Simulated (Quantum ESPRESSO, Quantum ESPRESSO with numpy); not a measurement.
Entries from a set of simulations; values are calculated unless marked as measured.

**Band extrema and thermoelectric coefficients of InP**

It takes space group F-43m (No. 216, cubic). Conventional cell: a = 5.861 Å, b = 5.861 Å, c = 5.861 Å, α = 90.00°, β = 90.00°, γ = 90.00°. Nearest to In lie 4 P at 2.54 Å. Nearest to P lie 4 In at 2.54 Å. Farther neighbours are not listed.

```yaml
method: DFT LDA, scalar-relativistic, plane waves, GBRV ultrasoft pseudopotentials
program: Quantum ESPRESSO 7.5 and Quantum ESPRESSO with numpy post-processing
settings_of_one_run: cutoff 40 Ry, 10×10×10 k-mesh, fixed occupations, 17 bands
cost: 5 runs, 47 s in all on 4 MPI ranks of Arm Neoverse V2, shared host (the runs of this entry)
notes: The database entry behind the starting cell differs from later determinations by our own check (0.1 to 0.3 % short, probably kX units). The valence top is 3-fold degenerate, so holes have several branches whose masses depend on direction. Spin–orbit coupling, left out here, would split a branch off, which lowers the hole density of states and the p-type Seebeck coefficient. Semilocal functionals usually give gaps that are too small, and light masses that are too light along with them. Spin–orbit coupling is left out, which can shift and split bands of the heavier elements.
gap: 0.457 eV, direct
valence_band_maximum: Γ
conduction_band_minimum: Γ
electron_masses_m: 0.0371, 0.0371, 0.0371
hole_masses_along_100_from_the_top_branch_down_m: 0.418, 0.418, 0.0369
hole_masses_along_111_from_the_top_branch_down_m: 0.941, 0.941, 0.0337
seebeck_coefficient_at_300_k_p_type_1e19_cm_minus3_x_y_z: 354, 354, 354 µV/K
```

InP has a direct gap of 0.46 eV at this level, from Γ to Γ, with conductivity masses of 0.037 mₑ (from the curvature) for electrons and 0.46 mₑ (thermal average) for holes. The conduction valley is nearly isotropic.

[Launcher and loader lines and one remark on files are left out of these logs.]

[Logs are printed without paths, hosts, clocks, repeated set-up lines and the standing remarks that a program may print on its own settings, such as how far it seeks lower states.]

[Hosts, paths, dates, database ids (printed as entryN), source tags and the programs' standing remarks are cut or masked in the printed files.]
